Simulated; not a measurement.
# Monolayer VOF2: surface electronic structure, part 4 of 4

Aim: the bands that angle-resolved photoemission would see on monolayer VOF2, and the vacuum level.

DFT, r2SCAN+U, plane-wave PAW, default files, scalar-relativistic.

So far, gap on the k-mesh (eV): step 2 (the crystal that the slab is cut from) 2.02.

### Step 4. Bands by layer (continued)

Regions along c: top from 10.5 to 14.0 Å, middle from 7.2 to 10.2 Å.

States with weight above 0.08 nearest the zero at X of the zone, within the window kept, -5.8 to 4.9 eV (levels that the program groups as degenerate share a row):

| E (eV) | weight, total | weight, top | weight, middle | spin |
| --- | --- | --- | --- | --- |
| -3.40 | 1.00 | 0.02 | 0.88 | up |
| -3.39 | 1.00 | 0.02 | 0.88 | down |
| -2.83 | 1.00 | 0.08 | 0.65 | up |
| -2.76 | 1.00 | 0.08 | 0.65 | down |
| -2.30 | 1.00 | 0.00 | 0.99 | down |
| -2.27 | 1.00 | 0.00 | 0.99 | up |
| -1.57 | 1.00 | 0.01 | 0.94 | down |
| -1.46 | 1.00 | 0.01 | 0.94 | up |
| -0.07 | 1.00 | 0.01 | 0.92 | up |
| 3.69 | 1.00 | 0.00 | 0.99 | up |

States with weight above 0.08 nearest the zero at Γ of the zone, within the window kept, -5.8 to 4.9 eV (levels that the program groups as degenerate share a row):

| E (eV) | weight, total | weight, top | weight, middle | spin |
| --- | --- | --- | --- | --- |
| -2.78 | 1.00 | 0.08 | 0.65 | down |
| -2.24 | 1.00 | 0.01 | 0.97 | down |
| -2.04 | 1.00 | 0.00 | 0.97 | up |
| -2.00 | 1.00 | 0.01 | 0.97 | up |
| -1.97 | 1.00 | 0.01 | 0.96 | down |
| -1.61 | 1.00 | 0.00 | 1.00 | down |
| -1.47 | 1.00 | 0.00 | 1.00 | up |
| 0.00 | 1.00 | 0.02 | 0.92 | up |
| 2.28 | 1.00 | 0.00 | 0.99 | up |
| 2.39 | 1.00 | 0.00 | 0.98 | up |

States with weight above 0.08 nearest the zero at Y of the zone, within the window kept, -5.8 to 4.9 eV (levels that the program groups as degenerate share a row):

| E (eV) | weight, total | weight, top | weight, middle | spin |
| --- | --- | --- | --- | --- |
| -2.81 | 1.00 | 0.03 | 0.82 | down |
| -2.52 | 1.00 | 0.01 | 0.95 | down |
| -2.30 | 1.00 | 0.01 | 0.96 | up |
| -2.22 | 1.00 | 0.00 | 0.99 | down |
| -2.11 | 1.00 | 0.00 | 0.99 | up |
| -2.00 | 1.00 | 0.00 | 0.99 | down |
| -1.87 | 1.00 | 0.00 | 0.99 | up |
| -0.48 | 1.00 | 0.00 | 0.99 | up |
| 2.22 | 1.00 | 0.00 | 0.99 | up |
| 2.40 | 1.00 | 0.01 | 0.97 | up |

States with weight above 0.08 nearest the zero at S of the zone, within the window kept, -5.8 to 4.9 eV (levels that the program groups as degenerate share a row):

| E (eV) | weight, total | weight, top | weight, middle | spin |
| --- | --- | --- | --- | --- |
| -3.52 | 1.00 | 0.05 | 0.75 | up |
| -3.47 | 1.00 | 0.05 | 0.76 | down |
| -2.97 | 1.00 | 0.04 | 0.79 | up |
| -2.94 | 1.00 | 0.04 | 0.78 | down |
| -2.82 | 1.00 | 0.00 | 0.98 | down |
| -2.79 | 1.00 | 0.00 | 0.98 | up |
| -1.60 | 1.00 | 0.01 | 0.93 | down |
| -1.47 | 1.00 | 0.01 | 0.93 | up |
| -0.47 | 1.00 | 0.00 | 0.99 | up |
| 3.48 | 1.00 | 0.00 | 0.99 | up |

The largest force component on a free atom is 0.004 eV/Å, so the atoms are at rest for these settings too.

### Step 5. Constant-energy maps

Analysers record intensity over the zone at fixed energy, so the same weights are taken on a square grid of wave vectors.

Contents of input.yaml:

```yaml
crystal:
  lattice:
    - [3.731866115, 0.0, 0.0]
    - [0.0, 3.085137196, 0.0]
    - [0.0, 0.0, 17.4951214101]
  atoms:
    - { symbol: F, position: [0.5226920426, 0.0197785322, 0.5689211233] }
    - { symbol: V, position: [0.4608318022, 0.519778769, 0.5], spin: 2.0 }
    - { symbol: O, position: [0.0263521126, 0.519778769, 0.5] }
    - { symbol: F, position: [0.5226920426, 0.0197790058, 0.4310788767] }
magnetization:
  spin_polarized: true
kpoints:
  mp_grid: { grid: [8, 8, 1] }
scf:
  occupations: { method: fermi_dirac, width: 0.02 }
  n_extra_bands: 8
hamiltonian:
  xc: r2scan
  pseudopotentials: { kind: paw }
  hubbard: [{ species: V, l: d, u_eff: 1.6 }]
output:
  forces: true
  write_potential: true
  volumetric_format: []
  eigenstates:
    kpoints:
      - [0.2498475, 0.3798483, 0.0]
      - [0.3436166, 0.3798483, 0.0]
      - [0.4373857, 0.3798483, 0.0]
      - [-0.4688453, 0.3798483, 0.0]
      - [-0.3750762, 0.3798483, 0.0]
      - [-0.2813072, 0.3798483, 0.0]
      # [... 73 more points ...]
      - [-0.0937691, 0.0, 0.0]
      - [0.0, 0.0, 0.0]
    e_range: [-3.0, 1.5]
    unfold:
      supercell_matrix: [[1, 0, 0], [0, 1, 0], [0, 0, 1]]
      layers:
        axis: 3
        edges: [0.200056, 0.400112, 0.414401, 0.585599, 0.599888, 0.799944]
```

Launch:

```
$ dft run input.yaml --threads 2 --pin off --max-ram 4096MiB --backend cpu --events-out ev --progress --plain --runs-dir out
```

Numbers of over 12 decimals in the logs are rounded to 6 here.

The program printed:

```text
[...]
Crystal: 4 atoms, lattice volume = 201.427 Å³
Basis set: ecut = 500 eV, 5125 PW (Γ), exchange–correlation on 120×96×512 points (64 copies of the dense FFT grid, shifted against one another)
Bands: 25, of which v1, the nominal top of the filled ones, is band 17 counted from 1 (16 counted from 0)
Symmetry: 4 space group operations
[...]
k-points: 25 of 64 (time reversal used)
[...]
Starting moments: Σ|m| = 2 μB on 1 of 4 sites
[...]
SCF iter   1: F=—  HF=-5109.915378 eV  |F-HF|=—  |Δ(HF+E_count)|=         —  Δρ=6.03e-2 (↑6.03e-2 ↓4.33e-2)  dr2=1.84e1  dr2_τ=3.34e-1  dr2_m=9.08e-1  M=1.000 μB ∫|m|=1.252 μB  β_m=0.30  ethr=3.10e-3  ⟨swp⟩=6.9  Hψ=6049  notcnv=0
[...]
SCF iter  16: F=-5107.100593 eV  HF=-5107.100593 eV  |F-HF|=5.19e-8  |Δ(HF+E_count)|=   4.02e-7  Δρ=8.07e-7 (↑7.96e-7 ↓8.07e-7)  dr2=2.05e-9  dr2_τ=1.26e-10  dr2_m=2.85e-10  M=1.000 μB ∫|m|=1.380 μB  ethr=7.21e-11  ⟨swp⟩=10.8  Hψ=7867  notcnv=0
SCF 1 converged in 16 iterations: F = -5107.100593 eV  dr2 = 2.05e-9
[...]
SCF converged after 16 iterations
Magnetization: 1.0000 μB (17.0000 up, 16.0000 down)
Absolute magnetization: 1.3804 μB (∫|ρ↑−ρ↓|, with the PAW one-centre terms)
[...]
Per-site moments (μB) at R_I (Å): [(0.00860635, 0.813235), (0.768281, 0.668836), (-0.142149, 0.668836), (0.00860635, 0.813235)]
Free energy (F): -5107.100593 eV
[...]
Internal energy: -5107.100593 eV  (E = F + TS)
E sigma→0 (E₀):  -5107.100593 eV
Fermi energy:    -4.056817 eV
[...]
--- Forces (eV/Å), atoms counted from 1 ---
  atom   1  F      0.00033463     0.00000000     0.00414726
  atom   2  V      0.00194562     0.00000000     0.00000000
  atom   3  O     -0.00251317     0.00000000    -0.00000000
  atom   4  F      0.00033463     0.00000000    -0.00414726
  max |Σ_I F_I| component: 1.02e-4 eV/Å
--- Band table (eV; the first three rows and the last of 50) ---
  k-point 0 ↑: bands = [... 13 lower, -7.2085, -7.1630, -6.6303, -5.1638, -2.8815, -2.7731, -1.4003, -0.0975, ... 4 higher]
  k-point 1 ↑: bands = [... 13 lower, -7.1972, -7.1299, -6.7299, -5.2114, -2.8822, -2.8240, -1.3613, -0.2606, ... 4 higher]
  k-point 2 ↑: bands = [... 13 lower, -7.3118, -7.0595, -6.9379, -5.3357, -2.9109, -2.8551, -1.3191, -0.5728, ... 4 higher]
  k-point 24 ↓: bands = [... 13 lower, -8.1075, -7.9874, -6.7665, -0.7276, -0.6785, -0.6771, -0.5699, 2.2897, ... 4 higher]
Occupation matrices written to <dir>
```

Run time: 56 s. Hardware: 2 threads of Intel Xeon 6975P-C (Granite Rapids), shared host; peak memory 1.3 GiB; 1.8 min of CPU time.

A(k, E = -0.30 eV), top over kx and ky. Zero: valence-band maximum; centre [0, 0, 0]; axes [1, 0, 0], [0, 1, 0].

Ten even steps from '0' (0.10 × 1e-2 eV⁻¹) to '9' (1.20 × 1e-2 eV⁻¹):
```
56666655555666665
00000000000000000
00000000000000000
45555544444555554
99999999999999999
88777889998877788
77777777777777777
88888877677888888
89999986668999998
88888877677888888
77777777777777777
88777889998877788
99999999999999999
45555544444555554
00000000000000000
00000000000000000
56666655555666665
```
Columns: kx (Å⁻¹) from -1.26 to 1.26; rows upwards: ky (Å⁻¹) from -1.26 to 1.26.

A(k, E = -0.80 eV), top over kx and ky. Zero: valence-band maximum; centre [0, 0, 0]; axes [1, 0, 0], [0, 1, 0].

Ten even steps from '0' (1.00 × 1e-3 eV⁻¹) to '9' (4.00 × 1e-3 eV⁻¹):
```
36666330003366663
03663300000336630
03663300000336630
36666330003366663
36666333333366663
66666633333666666
66666633333666666
66696633333669666
66999663336699966
66696633333669666
66666633333666666
66666633333666666
36666333333366663
36666330003366663
03663300000336630
03663300000336630
36666330003366663
```
Columns: kx (Å⁻¹) from -1.26 to 1.26; rows upwards: ky (Å⁻¹) from -1.26 to 1.26.

Levels are drawn here with a half width of 0.2 eV, so heights of A(k,E) don't compare between steps with other widths.

In the map at -0.30 eV the intensity peaks 1.41 Å⁻¹ from the map's centre (the map runs past the first zone), and 76 % of the points pass 30 % of that peak; the grid step of 0.16 Å⁻¹ is coarse against sharp contours.

### Step 6. Outcome

| Quantity | Value |
| --- | --- |
| ionisation potential | 8.14 eV |
| electron affinity (Kohn–Sham) | 5.92 eV |

In words: The valence top of monolayer VOF2 lies 8.14 eV below the vacuum and the lowest empty level 5.92 eV. The gap on the path is indirect, from Γ to a point between Γ and Y. The scalar-relativistic gap is 0.20 eV wider than in the crystal as given, the usual direction, since the bands that disperse along the stacking narrow in few sheets; relaxation of the sheet may add to it. At 21.2 eV the valence spectrum has its highest listed peaks within 10.8 eV at 1.9 eV (O 2p), 2.8 eV (F 2p) and 4.9 eV (F 2p). At 1486.7 eV the valence spectrum has its highest listed peaks within 13 eV at 1.9 eV (mixed, F 2p leading), 2.9 eV (F 2p), 3.4 eV (F 2p) and 4.9 eV (F 2p), and the deeper F 2s line at 23.3 eV is higher still. The shell named is the one with most of the intensity, cross sections included, not always the one with most states there. In the main run, from 1486.7 eV towards hard X-rays the F 2s share grows by 9 points, as its cross section falls more slowly with photon energy than those of the shells it gains on. The state is magnetic, reached from one typed start. The structure comes from a computed Materials Project entry, not from a measurement. The in-plane lattice is the parent's, not this functional's own, and band edges are sensitive to such strain. The affinity uses the Kohn–Sham gap, which is too small, so the true affinity is lower and the true ionisation potential usually higher.

[Logs are printed without paths, hosts, clocks, repeated set-up lines and the standing remarks that a program may print on its own settings, such as how far it seeks lower states.]

[Hosts, paths, dates, database ids (printed as entryN), source tags and the programs' standing remarks are cut or masked in the printed files.]

[Maps of the electrostatic potential energy from the program leave out the sawtooth potential of an applied field or a dipole correction, so their vacuum need not be flat; work functions include it.]
